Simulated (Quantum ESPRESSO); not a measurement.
# Energy-loss spectra of TlCl at finite momentum, part 2 of 2

What would EELS show for TlCl at finite q? The cell comes from an older database entry, whose edges can differ from later determinations, mostly by under a per cent.

Quantum ESPRESSO 7.5; DFT, PBE, plane waves with norm-conserving potentials (PseudoDojo), scalar-relativistic, Liouville-Lanczos linear response at finite momentum transfer.

So far. Step 2 (Ground state): There is a gap, 2.08 eV on this mesh (points off the mesh can give less).

The database entry behind the starting cell differs from later determinations by our own check (0.1 to 0.3 % short, probably kX units), so it need not match the best structure at ambient conditions.

**4. Loss function, TDDFT (continued)**

|q| = 0.30 Å⁻¹. The momentum lies along (1.00, 0.00, 0.00); sum at mesh points, not converged in k. Table of loss function −Im 1/ε(q,E), q = 0.30 Å⁻¹ by energy loss; read off at these points:

energy loss (eV), loss function −Im 1/ε(q,E), q = 0.30 Å⁻¹ and a bar:
```
        0      0.000 
        1      0.002 
        2      0.005 
        3      0.009 
        4      0.016 #
        5      0.032 #
        6      0.140 #####
        7      0.285 ##########
        8      0.398 #############
        9      0.484 ################
       10      0.543 ##################
       11      0.584 ####################
       12      0.616 #####################
       13      0.650 ######################
       14      0.694 #######################
       15      0.750 #########################
       16      0.813 ###########################
       17      0.868 #############################
       18      0.890 ##############################
       19      0.861 #############################
       20      0.792 ###########################
       21      0.714 ########################
       22      0.649 ######################
       23      0.608 ####################
       24      0.589 ####################
       25      0.586 ####################
       26      0.590 ####################
       27      0.591 ####################
       28      0.580 ####################
       29      0.552 ###################
       30      0.511 #################
       31      0.465 ################
       32      0.420 ##############
       33      0.381 #############
       34      0.348 ############
       35      0.321 ###########
       36      0.298 ##########
       37      0.278 #########
       38      0.258 #########
       39      0.240 ########
       40      0.223 ########
```

The loss function −Im 1/ε(q,E), q = 0.30 Å⁻¹ has its highest peak at 17.9 eV.

**5. Loss function, RPA**

eels.in

```
&lr_input
  prefix = 'x'
  outdir = './tmp'
  restart = .false.
/
&lr_control
  calculator = 'lanczos'
  itermax = 300
  q1 = 0.18306
  q2 = 0.0
  q3 = 0.0
  approximation = 'RPA_with_CLFE'
  pseudo_hermitian = .true.
/
```

spectrum.in

```
&lr_input
  prefix = 'x'
  outdir = './tmp'
  eels = .true.
  itermax0 = 300
  itermax = 20000
  extrapolation = 'osc'
  epsil = 0.02205
  units = 1
  start = 0.0
  end = 40
  increment = 0.08
/
```

Command:

```
mpirun -n 4 turbo_eels.x -nk 4 -in eels.in
turbo_spectrum.x -in spectrum.in
```

Output:

```text
[banner, memory and clock lines left out]

     IMPORTANT: XC functional enforced from input :
     Exchange-correlation= PBE
                           (   1   4   3   4   0   0   0)
     Any further DFT definition will be discarded

     G-vector sticks info

     I. Timrov, N. Vast, R. Gebauer, and S. Baroni,
     Electron energy loss and inelastic x-ray scattering cross sections
     from time-dependent density-functional perturbation theory
     Phys. Rev. B 88, 064301 (2013); ibid. 91, 139901 (2015).

     I. Timrov, N. Vast, R. Gebauer, and S. Baroni,
[...]
Lanczos iteration:    299
     alpha(00000299)=  0.000000
     beta (00000299)= 35.045313
     gamma(00000299)= 35.045313
     z1=       1  0.000000000000000E+00  0.000000000000000E+00

     Lanczos iteration:    300
     alpha(00000300)=  0.000000
     beta (00000300)= 35.470811
     gamma(00000300)= 35.470811
     z1=       1 -0.581403548136908E-02  0.534198499689645E-16
     End of Lanczos iterations

     Finished linear response calculation...

                                        0.00s GPU  (     150 calls)
                                        0.00s GPU  (    2250 calls)

     US routines

     EELS routines
                                        0.00s GPU  (     150 calls)
```

Wall time 91 s (4 MPI ranks of Arm Neoverse V2, shared host); peak memory 0.16 GiB; 6 min of CPU time.

Numbers from this step:

- f-sum rule violated by: 50.38 %

|q| = 0.30 Å⁻¹. The momentum lies along (1.00, 0.00, 0.00); sum at mesh points, not converged in k. Loss function −Im 1/ε(q,E), q = 0.30 Å⁻¹ against energy loss; read off at these points:

```
energy loss (eV)  loss function −Im 1/ε(q,E), q = 0.30 Å⁻¹
             0.0                                         0
             2.0                                   0.00534
             4.0                                    0.0157
             6.0                                     0.143
             8.0                                     0.410
            10.0                                     0.557
            12.0                                     0.622
            14.0                                     0.682
            16.0                                     0.766
            17.6                                     0.804
            18.0                                     0.800
            20.0                                     0.706
            22.0                                     0.592
            24.0                                     0.552
            26.0                                     0.570
            28.0                                     0.574
            30.0                                     0.513
            32.0                                     0.422
            34.0                                     0.347
            36.0                                     0.297
            38.0                                     0.258
            40.0                                     0.222
```

The loss function −Im 1/ε(q,E), q = 0.30 Å⁻¹ has its highest peak at 17.6 eV.

**6. Outcome**

```yaml
centre_of_weight_of_the_strongest_loss_peak_in_the_window: 18.9 eV
```

At q = 0.30 Å⁻¹ the loss function has distinct maxima near 17.9 eV. Heights and fine structure depend on the k-mesh and the broadening typed, and on the length of the Lanczos chain. Spin-orbit coupling is left out although heavy atoms are present. The window ends at 40 eV, and stronger loss can lie above it. Excitons are missing, and the PBE gap shifts the onset of loss.

[Machine, clock, banner and «Message from routine» lines are left out of the logs.]

[Logs are printed without paths, hosts, clocks, repeated set-up lines and the standing remarks that a program may print on its own settings, such as how far it seeks lower states.]

[Hosts, paths, dates, database ids (printed as entryN), source tags and the programs' standing remarks are cut or masked in the printed files.]
